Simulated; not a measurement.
**BeNi (Pm-3m): cost and accuracy of phonon frequencies**

Which level is worth its cost for the vibrations of BeNi (Pm-3m)?

Method: DFT PBEsol, scalar-relativistic, plane waves, PAW, in the first sound run; inputs show where later runs differ.

### Step 1. The structure

It takes space group Pm-3m (No. 221, cubic). The conventional cell has a = 2.587 Å, b = 2.587 Å, c = 2.587 Å, α = 90.00°, β = 90.00°, γ = 90.00°. Be has 8 Ni at 2.24 Å nearest. Ni has 8 Be at 2.24 Å nearest. Farther neighbours are not listed.

### Step 2. Bringing the structure to rest

The cell and atoms are relaxed, since residual forces and stress would shift the frequencies.

Contents of input.yaml:

```yaml
crystal:
  lattice:
    - [2.58699959, 0.0, 0.0]
    - [0.0, 2.58699959, 0.0]
    - [0.0, 0.0, 2.58699959]
  atoms:
    - { symbol: Be, position: [0.0, 0.0, 0.0] }
    - { symbol: Ni, position: [0.5, 0.5, 0.5] }
kpoints:
  mp_grid: { grid: [14, 14, 14] }
hamiltonian:
  xc: pbesol
scf:
  occupations: { method: gaussian, width: 0.1 }
output:
  forces: true
  stress: true
  eigenvalues: true
relax:
  adjacent_minimum: "off"
  f_tol: 0.005
  max_steps: 80
  cell: { stress_tol: 0.05 }
```

Run with:

```sh
dft run input.yaml --threads 4 --pin off --max-ram 7168MiB --backend cpu --events-out ev --progress --plain --runs-dir out
```

Numbers of over 12 decimals in the logs are rounded to 6 here.

What it wrote:

```text
Engine: dft, x86_64-unknown-linux-gnu
Pseudopotentials: kind: paw
Pseudopotential: Be, paw, valence charge 2, recommended cutoff 420 eV (normal), Be.paw
Pseudopotential: Ni, paw, valence charge 18, recommended cutoff 420 eV (normal), Ni.paw
Functional definition: PBEsol
  exchange = pbesol_x
  correlation = pbesol_c
Crystal: 2 atoms, lattice volume = 17.314 Å³
Basis set: ecut = 420 eV, 341 PW (Γ), exchange–correlation on 36×36×36 points (8 copies of the dense FFT grid, shifted against one another)
Bands: 14, of which v1, the nominal top of the filled ones, is band 10 counted from 1 (9 counted from 0)
Symmetry: 48 space group operations
Space group: Pm-3m (ITA 221), of the structure as read, at distance tolerance 2.6e-5 Å
k-points: 120 of 2744
Non-local potential: Be, projectors of the file, l = 0: 2, l = 1: 2, l = 2: 1
Non-local potential: Ni, projectors of the file, l = 0: 3, l = 1: 2, l = 2: 3, l = 3: 1
PAW form: soft (Blöchl's): semilocal exchange-correlation on the pseudo side does not see the compensation charge
PAW frozen core: Be, regenerated for the run's functional, and the local potential with it (the file was generated under x = pbe(κ = 0.804, μ = 0.219515), c = pbe(β = 0.066725))
PAW frozen core: Ni, regenerated for the run's functional, and the local potential with it (the file was generated under x = pbe(κ = 0.804, μ = 0.219515), c = pbe(β = 0.066725))
PAW one-centre angular grid: Be, 110 points (default); XC on 64 Gauss nodes
PAW one-centre angular grid: Ni, 590 points (default); XC on 64 Gauss nodes
Initial density: superposition of atomic densities (neutral atoms: chi_scale 0, normalization atom), corrected by the library's trained network
Initial wavefunctions: pseudopotential atomic-orbital guess
Functional: x = pbesol(κ = 0.804, μ = 0.123457), c = pbesol(β = 0.046)
SCF iter   1: F=—  HF=-5896.311194 eV  |F-HF|=—  |Δ(HF+E_count)|=         —  Δρ=1.85e-2  dr2=3.12e-2  ethr=1.77e-3  ⟨swp⟩=5.0  Hψ=8608  notcnv=0
preconditioner: auto → none  [metal: Δε(μ)=0.004 eV  Ē_g=10.631 eV  σ=0.100 eV  W_gap=0.02  n_scr=6 (ndim 8)  ℏωp=30.9 eV  f_vac=0.000  D(μ)=0.95/eV (n_scr^D=6)  sad-step TF]
SCF iter   2: F=—  HF=-5896.306689 eV  |F-HF|=—  |Δ(HF+E_count)|=   4.50e-3  Δρ=6.69e-3  dr2=4.19e-3  ethr=1.56e-4  ⟨swp⟩=1.9  Hψ=2894  notcnv=0  defer=5
SCF iter   3: F=—  HF=-5896.306124 eV  |F-HF|=—  |Δ(HF+E_count)|=   5.66e-4  Δρ=6.36e-4  dr2=3.02e-5  ethr=2.09e-5  ⟨swp⟩=2.0  Hψ=2144  notcnv=0  defer=5
SCF iter   4: F=—  HF=-5896.306106 eV  |F-HF|=—  |Δ(HF+E_count)|=   1.73e-5  Δρ=5.86e-5  dr2=2.13e-7  ethr=1.51e-7  ⟨swp⟩=2.4  Hψ=2745  notcnv=0  defer=5
iter 5 did not close the SCF: its close was put off for the readings that it lacked (scf_convergence_deferred on its scf_iter line)
SCF iter   5: F=-5896.306106 eV  HF=-5896.306106 eV  |F-HF|=7.57e-9  |Δ(HF+E_count)|=  2.77e-10  Δρ=1.27e-5  dr2=1.44e-8  ethr=1.07e-9  ⟨swp⟩=2.2  Hψ=2450  notcnv=0  defer=5
SCF iter   6: F=-5896.306106 eV  HF=-5896.306106 eV  |F-HF|=3.64e-11  |Δ(HF+E_count)|=  8.19e-11  Δρ=1.09e-6  dr2=9.71e-11  ethr=7.20e-11  ⟨swp⟩=2.8  Hψ=5380  notcnv=0
SCF 1 converged in 6 iterations: F = -5896.306106 eV  dr2 = 9.71e-11
  greatest PAW one-centre occupation: 1.001 electrons in one spin orbital (limit 2), on the Ni atom at site 1 (counted from 0), in its partial waves of l = 1
relax step   1: F+E_penalty+E_count = -5896.30610632 eV  Δ(F+E_penalty+E_count) = +0.000e0 eV  max|allowed force component| = 9.690e-29 eV/Å  Δτ_max = 0.0000 Å  P = -0.882 GPa  Ω = 17.314 Å³  (6 SCF iters, dr2 threshold 1.00e-7 eV, accepted)
Crystal: 2 atoms, lattice volume = 17.277 Å³
Initial density: handed on by an earlier stage of this run
Initial wavefunctions: those handed on with the density
iter 1 solved again at ethr=2.83e-7 eV; its pass at ethr=3.10e-3 eV (dr2=5.67e-5 eV) is discarded
SCF iter   1: F=—  HF=-5896.306279 eV  |F-HF|=—  |Δ(HF+E_count)|=         —  Δρ=6.77e-4  dr2=5.85e-5  ethr=2.83e-7  ⟨swp⟩=2.4  Hψ=9769  notcnv=0
preconditioner: auto → none  [metal: Δε(μ)=0.012 eV  Ē_g=10.682 eV  σ=0.100 eV  W_gap=0.07  n_scr=6 (ndim 8)  ℏωp=30.9 eV  f_vac=0.000  D(μ)=0.99/eV (n_scr^D=6)]
SCF iter   2: F=—  HF=-5896.306270 eV  |F-HF|=—  |Δ(HF+E_count)|=   8.85e-6  Δρ=1.32e-4  dr2=2.78e-6  ethr=2.83e-7  ⟨swp⟩=1.0  Hψ=1681  notcnv=0
iter 3 did not close the SCF: its close was put off for the readings that it lacked (scf_convergence_deferred on its scf_iter line)
SCF iter   3: F=-5896.306270 eV  HF=-5896.306270 eV  |F-HF|=1.56e-8  |Δ(HF+E_count)|=   4.49e-7  Δρ=1.52e-5  dr2=2.83e-8  ethr=1.39e-8  ⟨swp⟩=1.1  Hψ=1712  notcnv=0
iter 4 did not close the SCF: its close was put off for the readings that it lacked (scf_convergence_deferred on its scf_iter line)
SCF iter   4: F=-5896.306270 eV  HF=-5896.306270 eV  |F-HF|=2.21e-10  |Δ(HF+E_count)|=  6.21e-10  Δρ=2.56e-6  dr2=1.49e-10  ethr=1.42e-10  ⟨swp⟩=2.3  Hψ=2498  notcnv=0
iter 5 did not close the SCF: its close was put off for the readings that it lacked (scf_convergence_deferred on its scf_iter line)
SCF iter   5: F=-5896.306270 eV  HF=-5896.306270 eV  |F-HF|=4.55e-12  |Δ(HF+E_count)|=  2.26e-10  Δρ=1.52e-7  dr2=4.70e-12  ethr=1.00e-12  ⟨swp⟩=2.5  Hψ=2715  notcnv=0
SCF iter   6: F=-5896.306270 eV  HF=-5896.306270 eV  |F-HF|=0.00e0  |Δ(HF+E_count)|=  3.64e-12  Δρ=2.24e-8  dr2=6.85e-14  ethr=1.00e-12  ⟨swp⟩=1.0  Hψ=3845  notcnv=0
SCF 2 converged in 6 iterations: F = -5896.306270 eV  dr2 = 6.85e-14
relax step   2: F+E_penalty+E_count = -5896.30626968 eV  Δ(F+E_penalty+E_count) = -1.634e-4 eV  max|allowed force component| = 1.920e-29 eV/Å  Δτ_max = 0.0000 Å  P = -0.468 GPa  Ω = 17.277 Å³  energy of the carried Pulay correction = +8.697e-6 eV  (6 SCF iters, dr2 threshold 2.00e-7 eV, accepted)
Crystal: 2 atoms, lattice volume = 17.236 Å³
iter 1 solved again at ethr=3.59e-7 eV; its pass at ethr=3.10e-3 eV (dr2=7.19e-5 eV) is discarded
SCF iter   1: F=—  HF=-5896.306352 eV  |F-HF|=—  |Δ(HF+E_count)|=         —  Δρ=7.64e-4  dr2=7.43e-5  ethr=3.59e-7  ⟨swp⟩=2.4  Hψ=9773  notcnv=0
preconditioner: auto → none  [metal: Δε(μ)=0.010 eV  Ē_g=10.703 eV  σ=0.100 eV  W_gap=0.06  n_scr=6 (ndim 8)  ℏωp=31.0 eV  f_vac=0.000  D(μ)=0.98/eV (n_scr^D=6)]
SCF iter   2: F=—  HF=-5896.306340 eV  |F-HF|=—  |Δ(HF+E_count)|=   1.17e-5  Δρ=1.48e-4  dr2=3.49e-6  ethr=3.59e-7  ⟨swp⟩=1.0  Hψ=1681  notcnv=0
iter 3 did not close the SCF: its close was put off for the readings that it lacked (scf_convergence_deferred on its scf_iter line)
SCF iter   3: F=-5896.306339 eV  HF=-5896.306339 eV  |F-HF|=2.05e-8  |Δ(HF+E_count)|=   5.67e-7  Δρ=1.73e-5  dr2=3.69e-8  ethr=1.75e-8  ⟨swp⟩=1.1  Hψ=1706  notcnv=0
iter 4 did not close the SCF: its close was put off for the readings that it lacked (scf_convergence_deferred on its scf_iter line)
SCF iter   4: F=-5896.306339 eV  HF=-5896.306339 eV  |F-HF|=2.80e-10  |Δ(HF+E_count)|=  7.81e-10  Δρ=2.90e-6  dr2=1.99e-10  ethr=1.85e-10  ⟨swp⟩=2.3  Hψ=2493  notcnv=0
iter 5 did not close the SCF: its close was put off for the readings that it lacked (scf_convergence_deferred on its scf_iter line)
SCF iter   5: F=-5896.306339 eV  HF=-5896.306339 eV  |F-HF|=7.28e-12  |Δ(HF+E_count)|=  2.85e-10  Δρ=1.86e-7  dr2=7.82e-12  ethr=1.00e-12  ⟨swp⟩=2.3  Hψ=2645  notcnv=0
SCF iter   6: F=-5896.306339 eV  HF=-5896.306339 eV  |F-HF|=9.09e-13  |Δ(HF+E_count)|=  2.73e-12  Δρ=2.43e-8  dr2=9.21e-14  ethr=1.00e-12  ⟨swp⟩=1.0  Hψ=3841  notcnv=0
SCF 3 converged in 6 iterations: F = -5896.306339 eV  dr2 = 9.21e-14
relax step   3: F+E_penalty+E_count = -5896.30633931 eV  Δ(F+E_penalty+E_count) = -6.963e-5 eV  max|allowed force component| = 2.301e-30 eV/Å  Δτ_max = 0.0000 Å  P = +0.003 GPa  Ω = 17.236 Å³  energy of the carried Pulay correction = +1.849e-5 eV  (6 SCF iters, dr2 threshold 2.00e-7 eV, accepted)
Initial wavefunctions: pseudopotential atomic-orbital guess (no wavefunctions were taken with the density)
iter 1 solved again at ethr=4.46e-8 eV; its pass at ethr=3.10e-3 eV (dr2=8.92e-6 eV) is discarded
SCF iter   1: F=—  HF=-5896.306316 eV  |F-HF|=—  |Δ(HF+E_count)|=         —  Δρ=9.24e-6  dr2=4.15e-9  ethr=4.46e-8  ⟨swp⟩=3.1  Hψ=13419  notcnv=0
preconditioner: auto → none  [metal: Δε(μ)=0.012 eV  Ē_g=10.706 eV  σ=0.100 eV  W_gap=0.07  n_scr=6 (ndim 8)  ℏωp=31.0 eV  f_vac=0.000  D(μ)=0.98/eV (n_scr^D=6)]
SCF iter   2: F=—  HF=-5896.306317 eV  |F-HF|=—  |Δ(HF+E_count)|=   5.52e-7  Δρ=2.96e-6  dr2=6.50e-10  ethr=2.08e-11  ⟨swp⟩=2.1  Hψ=2910  notcnv=0
SCF iter   3: F=—  HF=-5896.306317 eV  |F-HF|=—  |Δ(HF+E_count)|=  1.87e-10  Δρ=1.57e-6  dr2=7.49e-11  ethr=3.25e-12  ⟨swp⟩=1.1  Hψ=1697  notcnv=0
SCF iter   4: F=—  HF=-5896.306317 eV  |F-HF|=—  |Δ(HF+E_count)|=  8.91e-11  Δρ=4.09e-7  dr2=2.74e-11  ethr=1.00e-12  ⟨swp⟩=1.1  Hψ=1689  notcnv=0
iter 5 did not close the SCF: its close was put off for the readings that it lacked (scf_convergence_deferred on its scf_iter line)
SCF iter   5: F=-5896.306317 eV  HF=-5896.306317 eV  |F-HF|=3.64e-12  |Δ(HF+E_count)|=  3.64e-12  Δρ=1.87e-7  dr2=4.99e-12  ethr=1.00e-12  ⟨swp⟩=1.0  Hψ=1680  notcnv=0
iter 6 did not close the SCF: its close was put off for the readings that it lacked (scf_convergence_deferred on its scf_iter line)
SCF iter   6: F=-5896.306317 eV  HF=-5896.306317 eV  |F-HF|=2.73e-12  |Δ(HF+E_count)|=    0.00e0  Δρ=5.59e-8  dr2=4.41e-13  ethr=1.00e-12  ⟨swp⟩=1.0  Hψ=1680  notcnv=0
iter 7 did not close the SCF: its close was put off for the readings that it lacked (scf_convergence_deferred on its scf_iter line)
SCF iter   7: F=-5896.306317 eV  HF=-5896.306317 eV  |F-HF|=9.09e-13  |Δ(HF+E_count)|=  1.82e-12  Δρ=1.79e-9  dr2=3.18e-16  ethr=1.00e-12  ⟨swp⟩=1.0  Hψ=1680  notcnv=0
iter 8 did not close the SCF: its close was put off for the readings that it lacked (scf_convergence_deferred on its scf_iter line)
SCF iter   8: F=-5896.306317 eV  HF=-5896.306317 eV  |F-HF|=9.09e-13  |Δ(HF+E_count)|=  9.09e-13  Δρ=7.78e-10  dr2=8.34e-17  ethr=1.00e-12  ⟨swp⟩=1.0  Hψ=1680  notcnv=0
SCF iter   9: F=-5896.306317 eV  HF=-5896.306317 eV  |F-HF|=2.73e-12  |Δ(HF+E_count)|=  9.09e-13  Δρ=1.13e-10  dr2=1.73e-18  ethr=1.00e-12  ⟨swp⟩=2.0  Hψ=4333  notcnv=0
SCF 4 converged in 9 iterations: F = -5896.306317 eV  dr2 = 1.73e-18
relax step   4: F+E_penalty+E_count = -5896.30631701 eV  Δ(F+E_penalty+E_count) = +2.230e-5 eV  max|allowed force component| = 6.303e-30 eV/Å  Δτ_max = 0.0000 Å  P = +0.004 GPa  Ω = 17.236 Å³  stress off target by 3.51e-3 GPa  SCF on the basis re-selected at this cell (its energy is not comparable with the rows above)  (9 SCF iters)
basis re-selected at this cell: Δ(F+E_penalty+E_count) = +2.230e-5 eV, ΔP = +0.000 GPa vs the last step (what re-selecting the basis moved, of the pressure what is left beyond the Pulay correction that the steps carried, after the strain that the cell walked since its last selection, with what the two solves' SCF thresholds leave and, on support functions, any second-order correction that the steps lacked; it is no m [...]
SCF converged after 9 iterations
Free energy (F): -5896.306317 eV
Harris-Foulkes:  -5896.306317 eV  (|F-HF|=2.73e-12)
Internal energy: -5896.301393 eV  (E = F + TS)
E sigma→0 (E₀):  -5896.303855 eV
Entropy (-TS):   -0.004924 eV (-2.462 meV/atom)
Fermi energy:    15.263123 eV
--- Per-component energies (eV) ---
  E_band       = -323.181306
  E_kinetic    = 306.752369
  E_local      = -4047.984792  (includes V_loc(G=0)·N_el)
  E_nonlocal   = 639.559136
  E_hartree    = 1717.489876
  E_xc         = -105.697088
  E_vxc        = -132.245138  (∫ρ·V_xc dr)
  E_paw        = -1651.769239  (= ΣΔE_a)
  E_vpaw       = -524.243176  (= ΣTr[D̂ρ^β])
  E_aug_tail   = 0.000541  (compensation charges beyond the density's cutoff)
  E_ewald      = -2754.859018
  E_core_change = 0.206820  (= ΣΔE_core)
  E_smearing   = -0.004924  (= −TS)
  E_closure    = -0.000000  (closes the sum)
  Σ components = -5896.306317   (vs F -5896.306317, Δ=0.00e0)
--- Forces (eV/Å), atoms counted from 1 ---
  atom   1  Be     0.00000000     0.00000000    -0.00000000
  atom   2  Ni     0.00000000     0.00000000     0.00000000
  max |Σ_I F_I| component: 1.26e-29 eV/Å
--- Stress (GPa, compression-positive) ---
        0.003509       0.000000      -0.000000
        0.000000       0.003509       0.000000
       -0.000000       0.000000       0.003509
  P = ⅓ Tr σ = 0.0035 GPa (0.035 kbar)
--- Band table (eV; the first three rows and the last of 120) ---
  k-point 0: bands = [... 6 lower, 11.5665, 13.9375, 13.9375, 13.9375, 22.2450, 22.2450, 22.2450, 29.5867]
  k-point 1: bands = [... 6 lower, 11.5873, 13.8740, 13.8740, 13.9418, 21.6009, 22.4116, 22.4116, 29.6096]
  k-point 2: bands = [... 6 lower, 11.6461, 13.7040, 13.7040, 13.9539, 20.1820, 22.8912, 22.8912, 29.6781]
  k-point 119: bands = [... 6 lower, 10.5194, 14.5676, 14.5676, 20.9464, 20.9464, 20.9464, 21.4443, 21.4443]
--- Relaxed structure (3 steps of the walk, 3 accepted, 1 SCFs on fresh bases) ---
  F+E_penalty+E_count = -5896.30631701 eV   max|allowed force component| = 6.303e-30 eV/Å   (the final SCF, on the basis selected at the relaxed cell)
  cell:  # Å, volume = 17.2357 Å³
    - [2.583112, 0, 0]
    - [0, 2.583112, 0]
    - [0, 0, 2.583112]
  atoms:
    - { symbol: Be, position: [0, 0, 0] }
    - { symbol: Ni, position: [0.5, 0.5, 0.5] }
```

Elapsed: 1.2 s, on 4 threads of AMD EPYC 9R45, shared host; peak memory 0.39 GiB.

This run has no spin polarisation, although Ni can carry a moment.

The steps of the relaxation:

```
step  energy less that of the first step (eV)  largest force component (eV/Å)  pressure (GPa)  volume (Å³)
   1                                   0.0000                          0.0000           -0.88        17.31
   2                                  -0.0002                          0.0000           -0.47        17.28
   3                                  -0.0002                          0.0000            0.00        17.24
  4*                                  -0.0002                          0.0000            0.00        17.24
```

Relaxation steps marked * repeat the geometry before them on a plane-wave basis chosen anew for their cell, so energy and pressure can jump there.

Forces are held to the 48 operations that the run works with; a distortion that breaks them can't arise in this run.

```
conventional cell, symmetrised  before  after  change
                         a (Å)   2.587  2.583  -0.2 %
                         b (Å)   2.587  2.583  -0.2 %
                         c (Å)   2.587  2.583  -0.2 %
              volume (Å³/atom)    8.66   8.62  -0.5 %
```

The relaxed structure:

```xyz
2
Lattice="2.5831 0.0000 0.0000 0.0000 2.5831 0.0000 0.0000 0.0000 2.5831" Properties=species:S:1:pos:R:3 pbc="T T T"
Be    0.0000    0.0000    0.0000
Ni    1.2916    1.2916    1.2916
```

Numbers from this step:

```
pressure          : 0.003509 GPa
volume per atom   : 8.618 Å³
gap on the k-mesh : 0 eV
```

In this step the volume went from 8.66 to 8.62 Å³/atom.

### Step 3. Tight relaxation

Phonons need a cell at rest on their own settings, so the relaxation is repeated with tight tolerances on forces and stress on the k mesh and occupations of the first response run.

Contents of input.yaml:

```yaml
crystal:
  lattice:
    - [2.5831122715, 0.0, 0.0]
    - [0.0, 2.5831122715, 0.0]
    - [0.0, 0.0, 2.5831122715]
  atoms:
    - { symbol: Be, position: [0.0, 0.0, 0.0] }
    - { symbol: Ni, position: [0.5, 0.5, 0.5] }
kpoints:
  mp_grid: { grid: [16, 16, 16] }
hamiltonian:
  xc: pbesol
scf:
  occupations: { method: methfessel_paxton, width: 0.15 }
output:
  forces: true
  stress: true
  eigenvalues: true
relax:
  adjacent_minimum: "off"
  f_tol: 0.001
  max_steps: 60
  cell: { stress_tol: 0.01 }
```

What it wrote:

```text
[...]
Crystal: 2 atoms, lattice volume = 17.236 Å³
Basis set: ecut = 420 eV, 341 PW (Γ), exchange–correlation on 36×36×36 points (8 copies of the dense FFT grid, shifted against one another)
Bands: 14, of which v1, the nominal top of the filled ones, is band 10 counted from 1 (9 counted from 0)
Symmetry: 48 space group operations
[...]
k-points: 165 of 4096
[...]
k-point 164: bands = [... 6 lower, 10.5208, 14.5711, 14.5711, 20.9467, 20.9467, 20.9467, 21.4455, 21.4455]
--- Relaxed structure (1 steps of the walk, 1 accepted, 1 SCFs on fresh bases) ---
[...]
cell:  # Å, volume = 17.2357 Å³
    - [2.5831122715, 0.0, 0.0]
    - [0.0, 2.5831122715, 0.0]
    - [0.0, 0.0, 2.5831122715]
  atoms:
    - { symbol: Be, position: [0.0, 0.0, 0.0] }
    - { symbol: Ni, position: [0.5, 0.5, 0.5] }
[key lines of the parts left out:]
SCF converged after 6 iterations
Free energy (F): -5896.302796 eV
Fermi energy:    15.281551 eV
P = ⅓ Tr σ = -0.0023 GPa (-0.023 kbar)
```

Run time: 0.85 s. Hardware: 4 threads; peak memory 0.42 GiB.

Little changed from the start: no atom moved by 0.005 Å and no cell edge by 0.1 %.

This step gave:

* pressure: -0.002295 GPa

The forces vanish by symmetry and the pressure is -0.002 GPa, within the tolerances set. The cell now holds 8.62 Å³/atom.

(Continued in part 2 of 3.)

[Logs are printed without paths, hosts, clocks, repeated set-up lines and the standing remarks that a program may print on its own settings, such as how far it seeks lower states.]

[Hosts, paths, dates, database ids (printed as entryN), source tags and the programs' standing remarks are cut or masked in the printed files.]
